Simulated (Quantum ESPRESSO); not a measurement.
# Collinear magnetic orders of Cr3Te4 with Quantum ESPRESSO

Does Cr3Te4 prefer parallel or opposed moments?

Main program and level: Quantum ESPRESSO 7.5; LDA with U = 3.5 eV on Cr d (ortho-atomic projectors); plane waves with GBRV 1.5 LDA potentials, no spin-orbit coupling.

Most raw output is cut from this account.

### Step 1. Set-up

It takes space group C2/m (No. 12, monoclinic). Conventional cell: a = 14.252 Å, b = 4.003 Å, c = 6.984 Å, α = 90.00°, β = 118.07°, γ = 90.00°. Cr has 6 Te at 2.80 to 2.83 Å nearest. Nearest to Cr lie 6 Te at 2.72 to 2.85 Å. Te has 5 Cr at 2.81 to 2.85 Å nearest. Nearest to Te lie 4 Cr at 2.72 to 2.80 Å. Farther neighbours and most contacts between anions are not listed.

The cell comes from Materials Project 2023-11-01, a database of computed structures, and need not be the stable phase.

### Step 2. Start 1: ferro +++

The signs are those of the starting moments on the seeded atoms, the atoms that are given a moment.

Input file pw.in:

```
&CONTROL
  calculation = 'scf'
  prefix = 'pwscf'
  outdir = './tmp'
  pseudo_dir = './pseudo'
  disk_io = 'nowf'
/
&SYSTEM
  ibrav = 0
  celldm(1) = 8
  nat = 7
  ntyp = 2
  ecutwfc = 40
  ecutrho = 280
  nbnd = 49
  occupations = 'smearing'
  smearing = 'fd'
  degauss = 0.00367493
  nspin = 2
  starting_magnetization(1) = 0.2143
  starting_magnetization(2) = 0
/
&ELECTRONS
  conv_thr = 1.4d-08
  electron_maxstep = 150
  mixing_beta = 0.3
/
ATOMIC_SPECIES
Cr     51.9961 cr_lda_v1.5.uspp.F.UPF
Te    127.6000 te_lda_v1.uspp.F.UPF
CELL_PARAMETERS alat
   1.6832492465851   -0.4727373927783    0.0000000000000
   1.6832492465851    0.4727373927783    0.0000000000000
  -0.7761745805561    0.0000000000000    1.4557316848981
ATOMIC_POSITIONS crystal
Cr      0.0000000000    0.0000000000    0.0000000000
Cr      0.7406675000    0.7406675000    0.7228504200
Cr      0.2593325000    0.2593325000    0.2771495800
Te      0.6333312700    0.6333312700    0.9733652000
Te      0.3666687300    0.3666687300    0.0266348000
Te      0.8773875200    0.8773875200    0.5478417500
Te      0.1226124800    0.1226124800    0.4521582500
K_POINTS automatic
6 6 6 0 0 0
HUBBARD {ortho-atomic}
U Cr-3d 3.5000
```

Run with:

```console
> OMP_NUM_THREADS=1 mpirun -n 4 pw.x -nk 4 -in pw.in > pw.out
```

The job ended after 4.3 min (4 MPI ranks of Intel Xeon Platinum 8488C (Sapphire Rapids), shared host; peak memory 1.5 GiB).

Spin moment in the atom's sphere by atom:

| atom | spin moment in the atom's sphere (μB) |
| --- | --- |
| Cr1 | 3.68 |
| Cr2 | 3.55 |
| Cr3 | 3.55 |
| Te4 | -0.24 |
| Te5 | -0.24 |
| Te6 | -0.28 |
| Te7 | -0.28 |

This step gave:

| Quantity | Value |
| --- | --- |
| smearing term TS | 0.02126 eV |
| magnetization | 10.10 μB |
| absolute magnetization | 13.29 μB |
| final state | ferromagnetic |

### Step 3. Run 2, typed as ferri +−−

pw.in: that of step 2 with these lines changed.

```diff
@@ -11,6 +11,6 @@
   nat = 7
-  ntyp = 2
+  ntyp = 3
   ecutwfc = 40
   ecutrho = 280
-  nbnd = 49
+  nbnd = 46
   occupations = 'smearing'
@@ -20,3 +20,4 @@
   starting_magnetization(1) = 0.2143
-  starting_magnetization(2) = 0
+  starting_magnetization(2) = -0.2143
+  starting_magnetization(3) = 0
 /
@@ -28,3 +29,4 @@
 ATOMIC_SPECIES
-Cr     51.9961 cr_lda_v1.5.uspp.F.UPF
+Cr1    51.9961 cr_lda_v1.5.uspp.F.UPF
+Cr2    51.9961 cr_lda_v1.5.uspp.F.UPF
 Te    127.6000 te_lda_v1.uspp.F.UPF
@@ -35,5 +37,5 @@
 ATOMIC_POSITIONS crystal
-Cr      0.0000000000    0.0000000000    0.0000000000
-Cr      0.7406675000    0.7406675000    0.7228504200
-Cr      0.2593325000    0.2593325000    0.2771495800
+Cr1     0.0000000000    0.0000000000    0.0000000000
+Cr2     0.7406675000    0.7406675000    0.7228504200
+Cr2     0.2593325000    0.2593325000    0.2771495800
 Te      0.6333312700    0.6333312700    0.9733652000
@@ -45,2 +47,3 @@
 HUBBARD {ortho-atomic}
-U Cr-3d 3.5000
+U Cr1-3d 3.5000
+U Cr2-3d 3.5000
```

It took 4.3 min on 4 MPI ranks; peak memory 1.5 GiB.

Spin moment in the atom's sphere by atom:

| atom | spin moment in the atom's sphere (μB) |
| --- | --- |
| Cr1 | 3.73 |
| Cr2 | -3.53 |
| Cr3 | -3.53 |
| Te4 | 0.05 |
| Te5 | 0.05 |
| Te6 | 0.17 |
| Te7 | 0.17 |

This step gave:

* smearing term TS: 0.02569 eV
* magnetization: -2.867 μB
* absolute magnetization: 12.65 μB
* final state: ferrimagnetic

### Step 4. Run 3, typed as ferri ++−

pw.in: that of step 3 with these lines changed.

```diff
@@ -38,3 +38,3 @@
 Cr1     0.0000000000    0.0000000000    0.0000000000
-Cr2     0.7406675000    0.7406675000    0.7228504200
+Cr1     0.7406675000    0.7406675000    0.7228504200
 Cr2     0.2593325000    0.2593325000    0.2771495800
```

Elapsed: 4.4 min, on 4 MPI ranks; peak memory 1.5 GiB; 18 min of CPU time.

Spin moment in the atom's sphere by atom:

| atom | spin moment in the atom's sphere (μB) |
| --- | --- |
| Cr1 | 3.72 |
| Cr2 | 3.55 |
| Cr3 | -3.42 |
| Te4 | -0.03 |
| Te5 | -0.14 |
| Te6 | 0.03 |
| Te7 | -0.10 |

Read from the output:

| Quantity | Value |
| --- | --- |
| smearing term TS | 0.02492 eV |
| magnetization | 3.893 μB |
| absolute magnetization | 12.51 μB |
| final state | ferrimagnetic |

### Step 5. Ranking

An order is kept where moments of 0.15 μB or more survive with the typed signs; meshes match where a doubled cell samples the same k points as the first cell.

Ferrimagnetic means that a moment over 0.15 μB on a transition or rare-earth metal, induced ones included, opposes the net moment. Orders:

| start | final state | typed order kept | energy over the lowest (meV a seeded atom) | largest site moment (μB) | net moment (μB a cell of the first run) | mesh matched | CPU time (s) |
| --- | --- | --- | --- | --- | --- | --- | --- |
| ferro +++ | ferromagnetic | yes | 0 | 3.683 | 10.1 | yes | 1041 |
| ferri +-- | ferrimagnetic | yes | 144.7 | 3.726 | 2.867 | yes | 1038 |
| ferri ++- | ferrimagnetic | yes | 123.9 | 3.718 | 3.893 | yes | 1056 |

### Step 6. A Heisenberg model

E = −Σ J e·e over ordered pairs of unit vectors, so each pair counts twice. As many shells are taken as there are differences of energy, so the couplings are solved for and no residual tests the model; further shells are folded in, and shells whose pairs keep their relative signs in all orders cancel and are not probed. Couplings from the energies:

| pair | distance (Å) | neighbours an atom | J (meV) |
| --- | --- | --- | --- |
| Cr-Cr | 3.267 | 1.333 | 54.28 |
| Cr-Cr | 3.814 | 1.333 | 19.32 |

### Step 7. The lowest state again, with its states saved

Input file pw.in:

```
&CONTROL
  calculation = 'scf'
  prefix = 'pwscf'
  outdir = './tmp'
  pseudo_dir = './pseudo'
  disk_io = 'low'
/
&SYSTEM
  ibrav = 0
  celldm(1) = 8
  nat = 7
  ntyp = 2
  ecutwfc = 40
  ecutrho = 280
  nbnd = 53
  occupations = 'smearing'
  smearing = 'fd'
  degauss = 0.00367493
  nspin = 2
  starting_magnetization(1) = 0.2143
  starting_magnetization(2) = 0
/
&ELECTRONS
  conv_thr = 1.4d-08
  electron_maxstep = 150
  mixing_beta = 0.3
/
ATOMIC_SPECIES
Cr     51.9961 cr_lda_v1.5.uspp.F.UPF
Te    127.6000 te_lda_v1.uspp.F.UPF
CELL_PARAMETERS alat
   1.6832492465851   -0.4727373927783    0.0000000000000
   1.6832492465851    0.4727373927783    0.0000000000000
  -0.7761745805561    0.0000000000000    1.4557316848981
ATOMIC_POSITIONS crystal
Cr      0.0000000000    0.0000000000    0.0000000000
Cr      0.7406675000    0.7406675000    0.7228504200
Cr      0.2593325000    0.2593325000    0.2771495800
Te      0.6333312700    0.6333312700    0.9733652000
Te      0.3666687300    0.3666687300    0.0266348000
Te      0.8773875200    0.8773875200    0.5478417500
Te      0.1226124800    0.1226124800    0.4521582500
K_POINTS automatic
6 6 6 0 0 0
HUBBARD {ortho-atomic}
U Cr-3d 3.5000
```

Elapsed: 4.2 min, on 4 MPI ranks; peak memory 1.5 GiB; 17 min of CPU time.

Read from the output:

* smearing term TS: 0.02126 eV
* magnetization: 10.10 μB
* absolute magnetization: 13.29 μB
* final state: ferromagnetic
* largest moment: 3.683 μB

### Step 8. Another way to count moments

projwfc.x projects the saved states on orthogonalised atomic orbitals of the pseudopotential files.

Run time: 3.8 s. Hardware: 4 MPI ranks; peak memory 0.41 GiB.

| atom | moment in the sphere (μB) | Löwdin moment (μB) | Löwdin charge (e) |
| --- | --- | --- | --- |
| Cr1 | 3.683 | 4.097 | 13.150 |
| Cr2 | 3.552 | 3.949 | 13.136 |
| Cr3 | 3.552 | 3.949 | 13.136 |
| Te4 | -0.238 | -0.479 | 6.540 |
| Te5 | -0.238 | -0.479 | 6.540 |
| Te6 | -0.282 | -0.581 | 6.449 |
| Te7 | -0.282 | -0.581 | 6.449 |

### Step 9. Occupations of the corrected shells in the lowest state

Occupations of the Hubbard shells:

| block | type | shell | spin | electrons | occupation numbers |
| --- | --- | --- | --- | --- | --- |
| 1 | Cr | 3d | up | 4.332 | 0.719 0.749 0.948 0.951 0.965 |
| 1 | Cr | 3d | down | 0.2839 | 0.021 0.023 0.033 0.104 0.104 |
| 2 | Cr | 3d | up | 4.232 | 0.665 0.679 0.961 0.963 0.965 |
| 2 | Cr | 3d | down | 0.3454 | 0.025 0.027 0.030 0.130 0.134 |
| 3 | Cr | 3d | up | 4.232 | 0.665 0.679 0.961 0.963 0.965 |
| 3 | Cr | 3d | down | 0.3454 | 0.025 0.027 0.030 0.130 0.134 |

### Step 10. Results

| Property | Result |
| --- | --- |
| lowest state found | ferromagnetic (from ferro +++) |
| largest site moment | 3.68 μB |
| next state with moments | ferrimagnetic, 124 meV a seeded atom higher |
| J of the weightiest shell (Cr-Cr, 3.27 Å; E = −Σ J e·e, ordered pairs) | 54.3 meV |

The largest moment changes by 1.2 % between the kept orders, as for well localised moments. The largest moment reads 3.68 μB in the sphere and 4.10 μB by Löwdin projection; a site moment hangs on how space is shared out. Only these 3 starts were compared; other wavevectors, canted and longer-period orders were not.

[Logs and program files are shortened in this print: banners, set-up blocks, solver, clock and traceback lines can be left out without a mark of their own.]

[Logs are printed without paths, hosts, clocks, repeated set-up lines and the standing remarks that a program may print on its own settings, such as how far it seeks lower states.]

[Hosts, paths, dates, database ids (printed as entryN), source tags and the programs' standing remarks are cut or masked in the printed files.]

[Where a cell is said to come from a database of computed structures, the database is the Materials Project.]
